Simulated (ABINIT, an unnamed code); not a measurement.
# Cu2O (Cuprite): one start, several treatments of the self-energy, part 2 of 2

Aim: compare treatments of exchange, screening and correlation for the gap of Cu2O (Cuprite).

ABINIT 10.8.3; LDA and many-body steps on it, plane waves. Known limits of the many-body steps: not at the basis limit; d shell near the gap, gap tends to lie low; coarse k mesh.

So far. Step 5 (G0W0, Engel-Farid plasmon pole): Against G0W0 in ABINIT (4×4×4 mesh, 188 bands, screening to 141.5 eV, Godby-Needs plasmon pole), the gap moves by −0.142 eV. Step 6 (G0W0, von der Linden-Horsch plasmon pole): Against G0W0 in ABINIT (4×4×4 mesh, 188 bands, screening to 141.5 eV, Godby-Needs plasmon pole), the gap moves by −0.551 eV.

The database entry behind the starting cell differs from later determinations by our own check (0.1 to 0.3 % short, probably kX units), so it need not match the best structure at ambient conditions.

In doubt: a PseudoDojo file used here is known to give poor structures and forces, which bears on pressures, cells, forces and phonons.

### Step 7. One-shot COHSEX

This step: one-shot COHSEX on LDA, plane waves, norm-conserving pseudopotentials.

run.abi

```
acell 3*1.0 Angstrom
rprim 
  4.260000000000 0.000000000000 0.000000000000
  0.000000000000 4.260000000000 0.000000000000
  0.000000000000 0.000000000000 4.260000000000
ntypat 2
znucl 29 8
natom 6
typat 1 1 1 1 2 2
xred 
  0.250000000000 0.250000000000 0.250000000000
  0.250000000000 0.750000000000 0.750000000000
  0.750000000000 0.750000000000 0.250000000000
  0.750000000000 0.250000000000 0.750000000000
  0.000000000000 0.000000000000 0.000000000000
  0.500000000000 0.500000000000 0.500000000000
pp_dirpath "pseudos"
pseudos "Cu.upf, O.upf"
ecut 38
ngkpt 4 4 4
nshiftk 1
shiftk 0 0 0
kptopt 1
chksymbreak 0
istwfk *1
occopt 1
irdwfk 1
optdriver 4
nband 188
gwcalctyp 7
ecutsigx 38
symsigma 1
nkptgw 1
kptgw 
  0.0000000000 0.0000000000 0.0000000000
bdgw 
  42 47
ecuteps 5.2
irdscr 1
indata_prefix "in"
outdata_prefix "out"
tmpdata_prefix "tmp"
```

Launch:

```console
$ OMP_NUM_THREADS=1 mpirun -n 16 abinit run.abi > log
```

Numbers of over 12 decimals in the logs are rounded to 6 here.

Output:

```text
.Version 10.8.3 of ABINIT. v10.8.2 released Aug 2026.

 Symmetries : space group Pn -3 m (#224); Bravais cP (primitive cubic)
[... echo of the input left out ...]
== DATASET  1 ==================================================================
-   mpi_nproc: 16, omp_nthreads: 1 (-1 if OMP is not activated)

--- !DatasetInfo
iteration_state: {dtset: 1, }
dimensions: {natom: 6, nkpt: 10, mband: 188, nsppol: 1, nspinor: 1, nspden: 1, mpw: 5904, }
cutoff_energies: {ecut:  38.0, pawecutdg:  -1.0, }
[...]
45   6.232 -27.936 -25.506  -2.902   1.000   0.000 -28.407  -0.471   5.761
       46   6.919 -10.402  -6.506  -5.172   1.000   0.000 -11.678  -1.276   5.643
       47   6.919 -10.402  -6.506  -5.172   1.000   0.000 -11.678  -1.276   5.643

== END DATASET(S) ==============================================================
================================================================================

 -outvars: echo values of variables after computation  --------
           etotal      0.0000000000E+00
            nband         188
             nkpt          10
          spgroup         224
 [... the other variables as echoed above ...]

 Calculation completed.
```

Numbers from this step:

```
quasiparticle gap on the points computed              : 1.703 eV
starting gap on the mesh                              : 0.5080 eV
k of the valence top                                  : 0, 0, 0
k of the conduction bottom                            : 0, 0, 0
least direct quasiparticle gap on the computed points : 1.703 eV
```

Against G0W0 in ABINIT (4×4×4 mesh, 188 bands, screening to 141.5 eV, Godby-Needs plasmon pole), the gap moves by +0.325 eV.

### Step 8. One-shot Hartree-Fock

This step: one-shot Hartree-Fock on LDA, plane waves, norm-conserving pseudopotentials.

run.abi, as its differences from that of step 7:

```diff
@@ -28,4 +28,4 @@
 optdriver 4
-nband 188
-gwcalctyp 7
+nband 48
+gwcalctyp 5
 ecutsigx 38
@@ -37,4 +37,4 @@
   42 47
-ecuteps 5.2
-irdscr 1
+ixc_sigma 40
+fftgw 31
 indata_prefix "in"
```

Output:

```text
.Version 10.8.3 of ABINIT. v10.8.2 released Aug 2026.

 Symmetries : space group Pn -3 m (#224); Bravais cP (primitive cubic)
[... echo of the input left out ...]
== DATASET  1 ==================================================================
-   mpi_nproc: 16, omp_nthreads: 1 (-1 if OMP is not activated)

--- !DatasetInfo
iteration_state: {dtset: 1, }
dimensions: {natom: 6, nkpt: 10, mband: 48, nsppol: 1, nspinor: 1, nspden: 1, mpw: 5904, }
cutoff_energies: {ecut:  38.0, pawecutdg:  -1.0, }
[...]
45   6.232 -27.936 -25.506   0.000   1.000   0.000 -25.506   2.431   8.663
       46   6.919 -10.402  -6.506   0.000   1.000   0.000  -6.506   3.896  10.815
       47   6.919 -10.402  -6.506   0.000   1.000   0.000  -6.506   3.896  10.815

== END DATASET(S) ==============================================================
================================================================================

 -outvars: echo values of variables after computation  --------
           etotal      0.0000000000E+00
            nband          48
             nkpt          10
          spgroup         224
 [... the other variables as echoed above ...]

 Calculation completed.
```

This step gave:

- quasiparticle gap on the points computed: 8.924 eV
- starting gap on the mesh: 0.5080 eV
- k of the valence top: 0, 0, 0
- k of the conduction bottom: 0, 0, 0
- least direct quasiparticle gap on the computed points: 8.924 eV

Against G0W0 in ABINIT (4×4×4 mesh, 188 bands, screening to 141.5 eV, Godby-Needs plasmon pole), the gap moves by +7.546 eV.

### Step 9. Screening, 4×4×4 mesh, 188 bands, screening to 141.5 eV

This step: RPA screening on LDA, plane waves, norm-conserving pseudopotentials.

run.abi, as its differences from that of step 8:

```diff
@@ -27,14 +27,14 @@
 irdwfk 1
-optdriver 4
-nband 48
-gwcalctyp 5
-ecutsigx 38
-symsigma 1
-nkptgw 1
-kptgw 
-  0.0000000000 0.0000000000 0.0000000000
-bdgw 
-  42 47
-ixc_sigma 40
-fftgw 31
+optdriver 3
+nband 188
+ecuteps 5.2
+inclvkb 2
+awtr 1
+symchi 1
+gwcalctyp 2
+nfreqre 16
+freqremax 40 eV
+nfreqim 8
+spmeth 1
+nomegasf 120
 indata_prefix "in"
```

Output:

```text
.Version 10.8.3 of ABINIT. v10.8.2 released Aug 2026.

 Symmetries : space group Pn -3 m (#224); Bravais cP (primitive cubic)
[... echo of the input left out ...]
== DATASET  1 ==================================================================
-   mpi_nproc: 16, omp_nthreads: 1 (-1 if OMP is not activated)

--- !DatasetInfo
iteration_state: {dtset: 1, }
dimensions: {natom: 6, nkpt: 10, mband: 188, nsppol: 1, nspinor: 1, nspden: 1, mpw: 5904, }
cutoff_energies: {ecut:  38.0, pawecutdg:  -1.0, }
electrons: {nelect:   8.80000000E+01, charge:   0.00000000E+00, occopt:   1.00000000E+00, tsmear:   1.00000000E-02, }

 SCREENING: Calculation of the susceptibility and dielectric matrices

 Based on a program developped by R.W. Godby, V. Olevano, G. Onida, and L. Reining.
 Incorporated in ABINIT by V. Olevano, G.-M. Rignanese, and M. Torrent.
.Using double precision arithmetic ; gwpc =  8

[... cell and pseudopotentials left out ...]
--------------------------------------------------------------------------------

 ==== K-mesh for the wavefunctions ====
 Number of points in the irreducible wedge :    10
[... list of points left out ...]
 Together with 48 symmetry operations and time-reversal symmetry
 yields    64 points in the full Brillouin Zone.

 ==== Q-mesh for the screening function ====
 Number of points in the irreducible wedge :    10
[... list of points left out ...]
 Together with 48 symmetry operations and time-reversal symmetry
 yields    64 points in the full Brillouin Zone.

 setmesh: FFT mesh size selected  =    32x   32x   32
          total number of points  =        32768

 vcoul_init : cutoff-mode = AUXILIARY_FUNCTION
 q-points for optical limit:   1
     1)      0.000010    0.000020    0.000030

- screening: taking advantage of time-reversal symmetry
- Maximum band index for partially occupied states nbvw = 44
- Remaining bands to be divided among processors   nbcw = 144
- Number of bands treated by each node ~9

 Number of electrons calculated from density =   88.0000; Expected =   88.0000
 average of density, n =  0.168678
 r_s =    1.1228
 omega_plasma =   39.6172 [eV]

 calculating chi0 at frequencies [eV] :
  1    0.000000E+00    0.000000E+00
  2    2.666667E+00    0.000000E+00
  3    5.333333E+00    0.000000E+00
[...]
23    0.000000E+00    1.008982E+02
 24    0.000000E+00    1.420658E+02

--------------------------------------------------------------------------------
  q-point number  1        q = ( 0.000000, 0.000000, 0.000000) [r.l.u.]
--------------------------------------------------------------------------------
[... chi0 elements left out ...]
  [... further frequencies ...]

 No. of calculated frequencies >  15, stop printing
 For q-point:  0.000010 0.000020 0.000030
  dielectric constant =  11.6459
  dielectric constant without local fields =  12.3810

  Average fulfillment of the sum rule on Im[epsilon] for q-point    1 :     39.80  [%]
[... wings left out ...]
  q-point number  2        q = ( 0.250000, 0.000000, 0.000000) [r.l.u.]
--------------------------------------------------------------------------------
[... chi0 elements left out ...]
  [... further frequencies ...]

 No. of calculated frequencies >  15, stop printing
  Average fulfillment of the sum rule on Im[epsilon] for q-point    2 :     47.45  [%]

 [... 8 further q-points ...]
```

This step gave:

```yaml
eps_infinity_with_local_fields_on_this_mesh_along_the_program_s_q_direction: 11.65
the_same_without_local_fields: 12.38
plasma_frequency: 39.62 eV
plane_waves_in_the_screening_matrix: 305
```

### Step 10. G0W0, contour deformation

This step: G0W0 on LDA, plane waves, norm-conserving pseudopotentials.

run.abi, as its differences from that of step 9:

```diff
@@ -27,14 +27,14 @@
 irdwfk 1
-optdriver 3
+optdriver 4
 nband 188
+gwcalctyp 2
+ecutsigx 38
+symsigma 1
+nkptgw 1
+kptgw 
+  0.0000000000 0.0000000000 0.0000000000
+bdgw 
+  42 47
 ecuteps 5.2
-inclvkb 2
-awtr 1
-symchi 1
-gwcalctyp 2
-nfreqre 16
-freqremax 40 eV
-nfreqim 8
-spmeth 1
-nomegasf 120
+irdscr 1
 indata_prefix "in"
```

Output:

```text
.Version 10.8.3 of ABINIT. v10.8.2 released Aug 2026.

 Symmetries : space group Pn -3 m (#224); Bravais cP (primitive cubic)
[... echo of the input left out ...]
== DATASET  1 ==================================================================
-   mpi_nproc: 16, omp_nthreads: 1 (-1 if OMP is not activated)

--- !DatasetInfo
iteration_state: {dtset: 1, }
dimensions: {natom: 6, nkpt: 10, mband: 188, nsppol: 1, nspinor: 1, nspden: 1, mpw: 5904, }
cutoff_energies: {ecut:  38.0, pawecutdg:  -1.0, }
[...]
43   5.725 -29.288 -35.274   6.006   0.669  -0.494 -29.275   0.013   5.738
[...]
47   6.919 -10.402  -6.506  -3.389   0.781  -0.281 -10.006   0.396   7.314
       47   0.000   0.000   0.000  -0.034   0.000   0.000  -0.026  -0.026  -0.026

== END DATASET(S) ==============================================================
================================================================================

 -outvars: echo values of variables after computation  --------
           etotal      0.0000000000E+00
            nband         188
             nkpt          10
          spgroup         224
 [... the other variables as echoed above ...]

 Calculation completed.
```

This step gave:

| Property | Result |
| --- | --- |
| G0W0 gap on the points computed | 1.316 eV |
| starting gap on the mesh | 0.5080 eV |
| k of the valence top | 0, 0, 0 |
| k of the conduction bottom | 0, 0, 0 |
| least direct G0W0 gap on the computed points | 1.316 eV |

Against G0W0 in ABINIT (4×4×4 mesh, 188 bands, screening to 141.5 eV, Godby-Needs plasmon pole), the gap moves by −0.062 eV.

### Step 11. Side by side

```csv
run,mesh,bands,screening cutoff (eV),DFT gap (eV),gap on the mesh (eV),direct (eV),ε∞ used
"G0W0, Godby-Needs plasmon pole",4×4×4,188,141.5,0.508,1.378,1.378,11.40
"G0W0, Engel-Farid plasmon pole",4×4×4,188,141.5,0.508,1.236,1.236,11.40
"G0W0, von der Linden-Horsch plasmon pole",4×4×4,188,141.5,0.508,0.827,0.827,11.40
one-shot COHSEX,4×4×4,188,141.5,0.508,1.703,1.703,11.40
one-shot Hartree-Fock,4×4×4,-,-,0.508,8.924,8.924,-
"G0W0, contour deformation",4×4×4,188,141.5,0.508,1.316,1.316,11.65
```

### Step 12. Outcome

- G0W0, Godby-Needs plasmon pole: 1.378 eV
- G0W0, Engel-Farid plasmon pole: 1.236 eV
- G0W0, von der Linden-Horsch plasmon pole: 0.827 eV
- one-shot COHSEX: 1.703 eV
- one-shot Hartree-Fock: 8.924 eV
- G0W0, contour deformation: 1.316 eV
- known limits: not at the basis limit; d shell near the gap, gap tends to lie low; coarse k mesh

In words: G0W0, Engel-Farid plasmon pole: −0.142 eV against G0W0, Godby-Needs plasmon pole. G0W0, von der Linden-Horsch plasmon pole: −0.551 eV against G0W0, Godby-Needs plasmon pole. One-shot COHSEX: +0.325 eV against G0W0, Godby-Needs plasmon pole. One-shot Hartree-Fock: +7.546 eV against G0W0, Godby-Needs plasmon pole. G0W0, contour deformation: −0.062 eV against G0W0, Godby-Needs plasmon pole. Bare exchange alone opens the gap to 8.92 eV; against G0W0, correlation takes back 7.55 eV. Static COHSEX lies above G0W0: it lacks the factor Z and overstates the Coulomb hole of the filled states. Bands and cutoff are finite, so the gap is not at the basis limit. The miss can reach some tenths of an eV and take either sign; the mesh is an error of its own. In the G0W0 runs levels were corrected at 1 k point alone, so a gap called «on the mesh» is the least over those, and an edge elsewhere would be missed. The 4×4×4 mesh is coarse for this cell, which bears on the long-range parts of exchange and screening. A d shell, filled or nearly so, lies near the gap. One-shot GW converges very slowly in bands there, not always from below, and on a semilocal start the gap tends to come out low; starts rich in exact exchange can overshoot instead.

[Paths, hosts, dates, memory and timing lines, banners, echoed tables and standing remarks are left out of the program output.]

[Logs are printed without paths, hosts, clocks, repeated set-up lines and the standing remarks that a program may print on its own settings, such as how far it seeks lower states.]

[Runs of the session that timed out or met a known fault of the program may be left out.]

[Hosts, paths, dates, database ids (printed as entryN), source tags and the programs' standing remarks are cut or masked in the printed files.]

[G0W0 gaps are taken among the corrected bands and points alone; a level outside them can change the order at an edge.]

[Where the unnamed code stands beside ABINIT at settings called matched, ABINIT's density can come from a denser mesh and the files from another edition; pairs whose starting gaps differed by over 0.03 eV were left out, so agreement reads better than it is.]
